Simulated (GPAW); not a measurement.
## Nb L₃ ELNES/XANES of NbRu (C2/m) from DFT

What does one-electron theory with a core hole give for the Nb L₃ edge of NbRu (C2/m)?

Method: X-ray absorption from dipole matrix elements to empty bands, plane-wave PAW LDA, in GPAW 26.7.0.

### Step 1. The structure

The structure is monoclinic, space group C2/m (No. 12). The conventional cell has a = 4.658 Å, b = 3.274 Å, c = 4.237 Å, α = 90.00°, β = 90.20°, γ = 90.00°. Nearest to Ru lie 4 Nb at 2.68 Å and 4 Ru at 2.85 Å. Nearest to Nb lie 4 Ru at 2.68 Å and 4 Nb at 2.85 Å. Farther neighbours are not listed.

Structure file:

```cif
data_structure
_symmetry_space_group_name_H-M 'C2/m'
_symmetry_Int_Tables_number 12
_cell_length_a 4.6579
_cell_length_b 3.2742
_cell_length_c 4.2371
_cell_angle_alpha 90.000
_cell_angle_beta 90.196
_cell_angle_gamma 90.000
_cell_volume 64.62
loop_
_atom_site_label
_atom_site_type_symbol
_atom_site_symmetry_multiplicity
_atom_site_Wyckoff_symbol
_atom_site_fract_x
_atom_site_fract_y
_atom_site_fract_z
_atom_site_occupancy
Ru1 Ru 2 d 0.50000 0.00000 0.50000 1
Nb1 Nb 2 a 0.00000 0.00000 0.00000 1
```

### Step 2. The field without a hole

The ground state comes first: it tells whether the system has a gap, which decides how the excited electron is treated.

File scf.py:

```python
import numpy as np
from ase import Atoms
from ase.parallel import parprint, paropen
from gpaw import GPAW, PW, FermiDirac, Mixer, MixerDif, setup_paths
from gpaw.test import gen
setup_paths.insert(0, '.')
gen('Nb', name='nch2p', xcname='LDA', corehole=(2, 1, 0), write_xml=True)
from gpaw.mpi import world
world.barrier()

atoms = Atoms('RuNb',
    cell=[[2.32893325, -1.637125, 0],
     [2.32893325, 1.637125, 0],
     [-0.01448657, 0, 4.23708702]],
    scaled_positions=[[0.5, 0.5, 0.5],
     [0, 0, 0]],
    pbc=True)
atoms.calc = calc = GPAW(legacy_gpaw=True, mode=PW(430), xc='LDA', setups={1: 'nch2p'},
    kpts={'size': (9, 9, 6), 'gamma': True}, occupations=FermiDirac(0.05),
    charge=0, mixer=Mixer(0.1, 5, 50), maxiter=150,
    convergence={'density': 0.0001}, txt='scf.txt')
energy = atoms.get_potential_energy() + calc.get_reference_energy()
ef = calc.get_fermi_level()
out = dict(energy=energy, fermi=ef, forces=atoms.get_forces().tolist())
parprint(f'all-electron energy {energy:.4f} eV, Fermi level {ef:.4f} eV')
ev = np.array([[calc.get_eigenvalues(k, s) for k in range(len(calc.get_ibz_k_points()))] for s in range(calc.get_number_of_spins())])
out['homo'], out['lumo'], out['counts'] = ev[ev < ef].max(), ev[ev > ef].min(), sorted(set((ev < ef).sum((0, 2)).tolist()))
out['filled'] = (ev[:, 0] < ef).sum(1).tolist()
import json
with paropen('out.json', 'w') as f:
    json.dump(out, f)
```

Started as:

```bash
OMP_NUM_THREADS=1 mpirun -n 2 gpaw python scf.py
```

Numbers of over 12 decimals in the logs are rounded to 6 here.

Log:

```text
Input parameters:
  convergence: {density: 0.0001}
  kpts: {gamma: True,
         size: (9, 9, 6)}
  maxiter: 150
  mixer: {backend: pulay,
          beta: 0.1,
          method: separate,
          nmaxold: 5,
          weight: 50}
  mode: {ecut: 430.0,
         name: pw}
  occupations: {fixmagmom: False,
                name: fermi-dirac,
                width: 0.05}
  setups: {1: nch2p}

Initialize ...

[... PAW data sets ...]

Reference energy: -226918.945014  # eV

Spin-paired calculation

[... convergence settings ...]
Symmetries present (total): 4
  [... symmetry matrices ...]

486 k-points: 9 x 9 x 6 Monkhorst-Pack grid + [0.000000,0.000000,1/12]
140 k-points in the irreducible part of the Brillouin zone
       k-points in crystal coordinates                weights
   0:     0.00000000    0.00000000    0.00000000          1/486
   1:     0.00000000    0.00000000    0.16666667          2/486
   2:     0.00000000    0.00000000    0.33333333          2/486
   3:     0.00000000    0.00000000    0.50000000          1/486
   4:     0.11111111   -0.11111111    0.00000000          2/486
   5:     0.11111111   -0.11111111    0.16666667          4/486
   6:     0.11111111   -0.11111111    0.33333333          4/486
   7:     0.11111111   -0.11111111    0.50000000          2/486
   8:     0.11111111    0.00000000   -0.33333333          4/486
   9:     0.11111111    0.00000000   -0.16666667          4/486
          ...
 139:     0.44444444    0.44444444    0.50000000          2/486

Wave functions: Plane wave expansion
  Cutoff energy: 430.000 eV
  Number of coefficients (min, max): 637, 671
  Pulay-stress correction: 0.000000 eV/Ang^3 (de/decut=0.000000)
  Using FFTW library
  Wavefunction extrapolation:
    Improved wavefunction reuse through dual PAW basis

Occupation numbers: Fermi-Dirac:
  width: 0.0500  # eV

Eigensolver
   Davidson(niter=2)

Densities:
  Coarse grid: 14*14*21 grid
  Fine grid: 28*28*42 grid
  Total Charge: 0.000000

Density mixing:
  Method: separate
  Backend: pulay
  Linear mixing parameter: 0.1
  old densities: 5
  Width of damping distribution: 1.1
  Damping of long wavelength oscillations: 50

[... Hamiltonian set-up ...]
Number of atoms: 2
Number of atomic orbitals: 26
Number of bands in calculation: 22
Number of valence electrons: 29
Bands to converge: occupied

... initialized

Initializing position-dependent things.

Density initialized from atomic densities
Creating initial wave functions:
  22 bands from LCAO basis set

             Ru

       Nb

Atomic positions and initial magnetic moments

Positions:
   0 Ru     2.321690    0.000000    2.118544    ( 0.0000,  0.0000,  0.0000)
   1 Nb     0.000000    0.000000    0.000000    ( 0.0000,  0.0000,  0.0000)

Unit cell:
           periodic     x           y           z      points  spacing
  1. axis:    yes    2.328933   -1.637125    0.000000    14     0.1913
  2. axis:    yes    2.328933    1.637125    0.000000    14     0.1913
  3. axis:    yes   -0.014487    0.000000    4.237087    21     0.2018

  Lengths:   2.846772   2.846772   4.237112
  Angles:   90.160259  90.160259  70.210647

Effective grid spacing dv^(1/3) = 0.1987

iter:   1   -23.904662
iter:   2   -23.386712   -1.67  -1.20
iter:   3   -22.434615   -1.19  -1.27
iter:   4   -22.415246   -2.66  -1.72
iter:   5   -22.413928   -2.12  -1.78
iter:   6   -22.385336   -2.74  -2.15
iter:   7   -22.385764   -3.70  -2.67
iter:   8   -22.383981c  -3.92  -2.77
iter:   9   -22.383985c  -5.12  -3.55
iter:  10   -22.383982c  -5.95  -3.79
iter:  11   -22.383981c  -6.06  -3.82
iter:  12   -22.383979c  -7.86c -4.38c

Converged after 12 iterations.

Dipole moment: (-0.000000, 0.000000, 0.000000) |e|*Ang

Energy contributions relative to reference atoms: (reference = -226918.945014)

Kinetic:        -10.550240
Potential:       +1.474294
External:        +0.000000
XC:             -13.009373
Entropy (-ST):   -0.018868
Local:           -0.289226
SIC:             +0.000000
--------------------------
Free energy:    -22.393414
Extrapolated:   -22.383979

Showing only first 2 kpts
 Kpt  Band  Eigenvalues  Occupancy
  0    12     10.25969    2.00000
  0    13     11.24665    1.99999
  0    14     11.62476    1.97898
  0    15     12.55817    0.00000

  1    12     10.35054    2.00000
  1    13     11.06117    2.00000
  1    14     11.58783    1.98990
  1    15     12.06206    0.02951

Fermi level: 11.85199

No gap
No difference between direct/indirect transitions

Forces in eV/Ang:
  0 Ru    0.00000    0.00000    0.00000
  1 Nb    0.00000    0.00000    0.00000
Scalar-relativistic atomic LDA calculation for Nb (Niobium, Z=41)
Core hole in 2p state (2p occupation: 6.0)
750 radial gridpoints.
|------------------------------------------------|
|------------------------------------------------|
[... the atom generator's iteration count ...]

Energy contributions:
-------------------------
Kinetic:    +3924.349006
XC:          -114.535043
Potential:  -7624.229369
-------------------------
Total:      -3814.415406

state      eigenvalue         ekin         rmax
-----------------------------------------------
1s^2.0 :  -689.722700   874.891815        0.024
2s^2.0 :   -96.519975   176.274523        0.133
2p^6.0 :   -86.298415   170.197354        0.106
3s^2.0 :   -16.082518    45.911930        0.396
3p^6.0 :   -12.733504    42.470449        0.390
3d^10.0:    -7.224835    37.188218        0.334
4s^2.0 :    -2.147256    10.085405        1.029
4p^6.0 :    -1.272113     8.016821        1.121
4d^4.0 :    -0.117890     3.241775        1.505
5s^1.0 :    -0.154075     1.064641        3.054
5p^0.0 :    -0.044881     0.493518        4.186
-----------------------------------------------
(units: Bohr and Hartree)

Generating PAW setup
Kinetic energy of the core from tauc = 3913.54769768229
Cutoffs:
rc(s)=2.500
rc(p)=2.500
rc(d)=2.350
rc(vbar)=2.410
rc(comp)=2.400
rc(nct)=2.500

Kinetic energy of the core states: 3842.045532
Charge: 0.0
Core electrons: 28.0
Valence electrons: 13.0
Pseudo-core charge: 0.000676
Shape function alpha=1.736
Pseudo-electron charge 7.240382
state    eigenvalue         norm
--------------------------------
4s(2) :    -2.147256     0.451572
5s(1) :    -0.154075     0.979287
4p(6) :    -1.272113     0.378028
5p(0) :    -0.044881     0.981254
4d(4) :    -0.117890     0.772277
*d    :     0.882110
--------------------------------

Diagonalizing with gridspacing h=0.050

state   all-electron     PAW
-------------------------------
4s:      -2.147256    -2.147715
4p:      -1.272113    -1.273042
4d:      -0.117890    -0.118306
*f:                    0.064407
-------------------------------
all-electron energy -226941.3290 eV, Fermi level 11.8520 eV
```

It took 32 s on 2 MPI ranks of Arm Neoverse N1, shared host; peak memory 0.19 GiB.

The mesh shows no gap, so the system is treated as a metal and the core electron is put at the Fermi level (neutral cell).

### Step 3. Spectrum without a core hole, Nb atom 2

This cheap baseline ignores the attraction of the hole: it shows the absorber's empty states as they are in the ground state. The data set with a hole of occupation 0 only carries the core orbital.

The absorber has 4 Ru at 2.68 Å, 4 Nb at 2.85 Å, 4 Ru at 3.14 to 3.15 Å and 2 Nb at 3.27 Å (14-fold, site symmetry 2/m).

File xas.py:

```python
import numpy as np
from ase import Atoms
from ase.parallel import parprint, paropen
from gpaw import GPAW, PW, FermiDirac, Mixer, MixerDif, setup_paths
from gpaw.test import gen
setup_paths.insert(0, '.')
gen('Nb', name='nch2p', xcname='LDA', corehole=(2, 1, 0), write_xml=True)
from gpaw.mpi import world
world.barrier()

atoms = Atoms('RuNb',
    cell=[[2.32893325, -1.637125, 0],
     [2.32893325, 1.637125, 0],
     [-0.01448657, 0, 4.23708702]],
    scaled_positions=[[0.5, 0.5, 0.5],
     [0, 0, 0]],
    pbc=True)
atoms.calc = calc = GPAW(legacy_gpaw=True, mode=PW(430), xc='LDA', setups={1: 'nch2p'},
    kpts={'size': (13, 13, 8), 'gamma': True}, occupations=FermiDirac(0.1),
    charge=0, mixer=Mixer(0.1, 5, 50), maxiter=150,
    convergence={'density': 0.0001}, txt='scf.txt')
energy = atoms.get_potential_energy() + calc.get_reference_energy()
ef = calc.get_fermi_level()
out = dict(energy=energy, fermi=ef, forces=atoms.get_forces().tolist())
parprint(f'all-electron energy {energy:.4f} eV, Fermi level {ef:.4f} eV')
ev = np.array([[calc.get_eigenvalues(k, s) for k in range(len(calc.get_ibz_k_points()))] for s in range(calc.get_number_of_spins())])
out['homo'], out['lumo'], out['counts'] = ev[ev < ef].max(), ev[ev > ef].min(), sorted(set((ev < ef).sum((0, 2)).tolist()))
out['filled'] = (ev[:, 0] < ef).sum(1).tolist()

from ase.units import Ha
from gpaw.xas import dipole_matrix_elements
nb = int(calc.get_number_of_electrons() / 2) + 33
top = nb
nscf = calc.fixed_density(kpts={'size': (10, 10, 6), 'gamma': True},
    convergence={'eigenstates': 1.0}, txt='nscf.txt')
nscf.diagonalize_full_hamiltonian(nbands=nb)
cell = atoms.cell.array
ops = [cell.T @ U.T @ np.linalg.inv(cell.T) for U in nscf.wfs.kd.symmetry.op_scc]
E = np.arange(-25, 34, 0.1)
fwhm = np.interp(E, [4, 25], [1.66, 3.5])
Y, X, zero, highest = 0, 0, 1e9, 1e9
for spin in range(nscf.get_number_of_spins()):
    wfs = nscf.wfs
    A = dipole_matrix_elements(wfs.setups[1])
    eps = np.zeros((wfs.kd.nibzkpts, nb))
    d = np.zeros((3, A.shape[1], wfs.kd.nibzkpts, nb), complex)
    for kpt in wfs.kpt_u:
        if kpt.s == spin and 1 in kpt.P_ani:
            eps[kpt.k] = kpt.eps_n * Ha
            d[:, :, kpt.k] = (kpt.weight * wfs.nspins / 2) ** 0.5 * np.inner(A, kpt.P_ani[1])
    world.sum(eps)
    world.sum(d)
    T = np.einsum('amkn,bmkn->abkn', d, d.conj()).real
    T = sum(np.einsum('ai,ijkn,bj->abkn', R, T, R) for R in ops) / len(ops)
    empty = eps > ef
    zero, highest = min(zero, eps[empty].min()), min(highest, eps[:, top - 1].min())
    lines = [(eps, T, empty)] if spin == 0 else lines + [(eps, T, empty)]
for eps, T, empty in lines:
    f = np.einsum('aakn->akn', T).reshape(3, -1)
    x = eps.ravel() - zero
    w = np.interp(x, E, fwhm) / 2.35482
    g = np.exp(-0.5 * ((E[:, None] - x) / w) ** 2) / (w * (2 * np.pi) ** 0.5)
    Y = Y + (f * empty.ravel()) @ g.T
    X = X + (f * ~empty.ravel()) @ g.T
out.update(E=E.round(2).tolist(), xas=Y.tolist(), xes=X.tolist(), zero=zero, valid=highest - zero, nk=len(eps), nb=nb)
for i in range(0, len(E), 10):
    parprint(f'{E[i]:7.2f}', *(f'{v:10.3e}' for v in Y[:, i]))
import json
with paropen('out.json', 'w') as f:
    json.dump(out, f)
```

Started as:

```bash
OMP_NUM_THREADS=1 mpirun -n 2 gpaw python xas.py
```

Log:

```text
Input parameters:
  convergence: {density: 0.0001}
  kpts: {gamma: True,
         size: (13, 13, 8)}
  maxiter: 150
  mixer: {backend: pulay,
          beta: 0.1,
          method: separate,
          nmaxold: 5,
          weight: 50}
  mode: {ecut: 430.0,
         name: pw}
  occupations: {fixmagmom: False,
                name: fermi-dirac,
                width: 0.1}
  setups: {1: nch2p}

Initialize ...

[...]
*d    :     0.882110
--------------------------------

Diagonalizing with gridspacing h=0.050

state   all-electron     PAW
-------------------------------
4s:      -2.147256    -2.147715
4p:      -1.272113    -1.273042
4d:      -0.117890    -0.118306
*f:                    0.064407
-------------------------------
all-electron energy -226941.3135 eV, Fermi level 11.8597 eV
[...]
32.00  9.989e-06  1.096e-05  1.008e-05
  33.00  1.019e-05  1.097e-05  1.008e-05
[key lines of the parts left out:]
Converged after 14 iterations.
Dipole moment: (-0.000000, 0.000000, -0.000000) |e|*Ang
Free energy:    -22.408706
Fermi level: 11.85970
```

Elapsed: 3.2 min, on 2 MPI ranks; peak memory 0.37 GiB; 6.5 min of CPU time.

The Nb L₃ spectrum, Nb atom 2, no core hole (energy from the lowest empty level; intensity scaled to a mean of 1 over the first 20 eV; polarised curves are means over the symmetry-equivalent atoms):

| E (eV) | isotropic | ε ∥ x | ε ∥ y | ε ∥ z |
| --- | --- | --- | --- | --- |
| -2.0 | 0.00 | 0.00 | 0.00 | 0.00 |
| -1.5 | 0.02 | 0.02 | 0.02 | 0.02 |
| -1.0 | 0.10 | 0.11 | 0.10 | 0.10 |
| -0.5 | 0.33 | 0.36 | 0.31 | 0.32 |
| 0.0 | 0.72 | 0.76 | 0.67 | 0.73 |
| 0.5 | 1.20 | 1.21 | 1.12 | 1.28 |
| 1.0 | 1.69 | 1.62 | 1.59 | 1.87 |
| 1.5 | 2.26 | 2.11 | 2.15 | 2.52 |
| 2.0 | 2.89 | 2.74 | 2.75 | 3.18 |
| 2.5 | 3.27 | 3.15 | 3.13 | 3.54 |
| 3.0 | 3.16 | 3.04 | 3.10 | 3.33 |
| 3.5 | 2.59 | 2.50 | 2.69 | 2.57 |
| 4.0 | 1.89 | 1.88 | 2.08 | 1.72 |
| 4.5 | 1.33 | 1.39 | 1.49 | 1.11 |
| 5.0 | 0.98 | 1.08 | 1.06 | 0.80 |
| 5.5 | 0.81 | 0.93 | 0.82 | 0.68 |
| 6.0 | 0.72 | 0.83 | 0.68 | 0.63 |
| 6.5 | 0.64 | 0.73 | 0.59 | 0.60 |
| 7.0 | 0.58 | 0.63 | 0.53 | 0.57 |
| 7.5 | 0.50 | 0.53 | 0.47 | 0.51 |
| 8.0 | 0.42 | 0.42 | 0.40 | 0.44 |
| 8.5 | 0.37 | 0.35 | 0.36 | 0.40 |
| 9.0 | 0.39 | 0.33 | 0.39 | 0.43 |
| 9.5 | 0.47 | 0.38 | 0.49 | 0.53 |
| 10.0 | 0.57 | 0.45 | 0.61 | 0.63 |
| 10.5 | 0.65 | 0.54 | 0.69 | 0.71 |
| 11.0 | 0.69 | 0.62 | 0.72 | 0.74 |
| 11.5 | 0.70 | 0.67 | 0.71 | 0.72 |
| 12.0 | 0.69 | 0.70 | 0.69 | 0.70 |
| 12.5 | 0.69 | 0.71 | 0.68 | 0.67 |
| 13.0 | 0.69 | 0.73 | 0.67 | 0.66 |
| 13.5 | 0.69 | 0.74 | 0.67 | 0.66 |
| 14.0 | 0.69 | 0.75 | 0.67 | 0.65 |
| 14.5 | 0.69 | 0.75 | 0.67 | 0.65 |
| 15.0 | 0.68 | 0.74 | 0.66 | 0.64 |
| 15.5 | 0.66 | 0.72 | 0.64 | 0.63 |
| 16.0 | 0.64 | 0.68 | 0.62 | 0.61 |
| 16.5 | 0.61 | 0.64 | 0.61 | 0.59 |
| 17.0 | 0.59 | 0.60 | 0.61 | 0.57 |
| 17.5 | 0.59 | 0.58 | 0.63 | 0.57 |
| 18.0 | 0.60 | 0.58 | 0.64 | 0.58 |
| 18.5 | 0.62 | 0.59 | 0.66 | 0.61 |
| 19.0 | 0.63 | 0.60 | 0.66 | 0.64 |
| 19.5 | 0.63 | 0.60 | 0.63 | 0.65 |
| 20.0 | 0.60 | 0.58 | 0.59 | 0.63 |
| 20.5 | 0.56 | 0.54 | 0.54 | 0.60 |
| 21.0 | 0.51 | 0.50 | 0.50 | 0.55 |
| 21.5 | 0.47 | 0.47 | 0.46 | 0.50 |
| 22.0 | 0.45 | 0.45 | 0.44 | 0.46 |
| 22.5 | 0.44 | 0.45 | 0.44 | 0.45 |
| 23.0 | 0.45 | 0.46 | 0.44 | 0.45 |
| 23.5 | 0.47 | 0.48 | 0.46 | 0.46 |
| 24.0 | 0.49 | 0.51 | 0.48 | 0.48 |
| 24.5 | 0.51 | 0.53 | 0.49 | 0.50 |
| 25.0 | 0.52 | 0.54 | 0.49 | 0.52 |
| 25.5 | 0.53 | 0.55 | 0.50 | 0.53 |
| 26.0 | 0.53 | 0.55 | 0.51 | 0.53 |
| 26.5 | 0.53 | 0.54 | 0.51 | 0.53 |
| 27.0 | 0.53 | 0.53 | 0.52 | 0.53 |
| 27.5 | 0.53 | 0.53 | 0.53 | 0.52 |
| 28.0 | 0.53 | 0.52 | 0.53 | 0.53 |
| 28.5 | 0.53 | 0.52 | 0.54 | 0.53 |
| 29.0 | 0.53 | 0.52 | 0.54 | 0.53 |
| 29.5 | 0.53 | 0.51 | 0.54 | 0.54 |
| 30.0 | 0.53 | 0.51 | 0.55 | 0.54 |
| 30.5 | 0.54 | 0.51 | 0.56 | 0.54 |
| 31.0 | 0.54 | 0.51 | 0.57 | 0.54 |
| 31.5 | 0.55 | 0.52 | 0.58 | 0.54 |
| 32.0 | 0.56 | 0.54 | 0.59 | 0.54 |

Main maxima below 30 eV (height): 2.6 eV (3.30) and 11.4 eV (0.70). At an L edge the dipole rule selects empty d (and weakly s) states on the absorber, and the strong line at the onset measures the empty part of its d band.

The same matrix elements for filled bands give the Nb L₃ emission of Nb atom 2 (ground-state approximation; energy from the lowest empty level, largest value 1):

| E (eV) | emission |
| --- | --- |
| -24.00 | 0.00 |
| -23.25 | 0.00 |
| -22.50 | 0.00 |
| -21.75 | 0.00 |
| -21.00 | 0.00 |
| -20.25 | 0.00 |
| -19.50 | 0.00 |
| -18.75 | 0.00 |
| -18.00 | 0.00 |
| -17.25 | 0.00 |
| -16.50 | 0.00 |
| -15.75 | 0.00 |
| -15.00 | 0.00 |
| -14.25 | 0.00 |
| -13.50 | 0.00 |
| -12.75 | 0.00 |
| -12.00 | 0.00 |
| -11.25 | 0.00 |
| -10.50 | 0.00 |
| -9.75 | 0.00 |
| -9.00 | 0.00 |
| -8.25 | 0.00 |
| -7.50 | 0.00 |
| -6.75 | 0.01 |
| -6.00 | 0.06 |
| -5.25 | 0.24 |
| -4.50 | 0.57 |
| -3.75 | 0.84 |
| -3.00 | 0.99 |
| -2.25 | 0.98 |
| -1.50 | 0.93 |
| -0.75 | 0.81 |
| 0.00 | 0.49 |
| 0.75 | 0.15 |
| 1.50 | 0.02 |
| 2.25 | 0.00 |
| 3.00 | 0.00 |

Emission maxima: -2.6 eV (1.00).

### Step 4. Reference energy of the supercell

The photon energy needs a difference of total energies, so the cell and mesh of the coming hole run are first run without a hole.

scf.py: that of step 2 with these lines changed.

```diff
@@ -10,11 +10,17 @@
 
-atoms = Atoms('RuNb',
-    cell=[[2.32893325, -1.637125, 0],
-     [2.32893325, 1.637125, 0],
-     [-0.01448657, 0, 4.23708702]],
-    scaled_positions=[[0.5, 0.5, 0.5],
-     [0, 0, 0]],
+atoms = Atoms('Ru4Nb4',
+    cell=[[0.01448657, 3.27425, -4.23708702],
+     [0.01448657, -3.27425, -4.23708702],
+     [-4.6578665, 3.27425, 0]],
+    scaled_positions=[[0, 0.5, 0.5],
+     [0, 0.5, 0],
+     [0.5, 0, 0.5],
+     [0.5, 0, 0],
+     [0, 0, 0],
+     [0, 0, 0.5],
+     [0.5, 0.5, 0],
+     [0.5, 0.5, 0.5]],
     pbc=True)
-atoms.calc = calc = GPAW(legacy_gpaw=True, mode=PW(430), xc='LDA', setups={1: 'nch2p'},
-    kpts={'size': (9, 9, 6), 'gamma': True}, occupations=FermiDirac(0.05),
+atoms.calc = calc = GPAW(legacy_gpaw=True, mode=PW(430), xc='LDA', setups={4: 'nch2p'},
+    kpts={'size': (6, 6, 6), 'gamma': True}, occupations=FermiDirac(0.1),
     charge=0, mixer=Mixer(0.1, 5, 50), maxiter=150,
```

Started as:

```bash
OMP_NUM_THREADS=1 mpirun -n 2 gpaw python scf.py
```

Log:

```text
Input parameters:
  convergence: {density: 0.0001}
  kpts: {gamma: True,
         size: (6, 6, 6)}
  maxiter: 150
  mixer: {backend: pulay,
          beta: 0.1,
          method: separate,
          nmaxold: 5,
          weight: 50}
  mode: {ecut: 430.0,
         name: pw}
  occupations: {fixmagmom: False,
                name: fermi-dirac,
                width: 0.1}
  setups: {4: nch2p}

Initialize ...

[...]
<dir> UserWarning: Initial realspace grid (27,27,28) inconsistent with symmetries.
  warnings.warn(
<dir> UserWarning: Using symmetrized grid: (28,28,28).

  warnings.warn('Using symmetrized grid: ({},{},{}).\n'.format(*N_c))
<dir> UserWarning: Initial realspace grid (27,27,28) inconsistent with symmetries.
  warnings.warn(
<dir> UserWarning: Using symmetrized grid: (28,28,28).

  warnings.warn('Using symmetrized grid: ({},{},{}).\n'.format(*N_c))
all-electron energy -907765.2466 eV, Fermi level 11.8563 eV
[key lines of the parts left out:]
Converged after 14 iterations.
Dipole moment: (0.000000, 0.000000, 0.000000) |e|*Ang
Free energy:    -89.632264
Fermi level: 11.85626
```

The job ended after 5.6 min (2 MPI ranks; peak memory 0.42 GiB).

Reference energy: -907765.247 eV with the cores included.

(Part 1 of 2 ends here.)

[Banner, clock and machine lines of the logs are left out without a mark of their own.]

[Logs are printed without paths, hosts, clocks, repeated set-up lines and the standing remarks that a program may print on its own settings, such as how far it seeks lower states.]

[Hosts, paths, dates, database ids (printed as entryN), source tags and the programs' standing remarks are cut or masked in the printed files.]

[Lists of maxima count a maximum above −3 eV only where it reaches 4 % of the highest in the window and stands out from its surroundings by 2 % of it (1.5 % where it reaches 55 %); shoulders and weaker maxima are passed over, and of the rest the first, up to two pre-edge ones and the few strongest are named.]
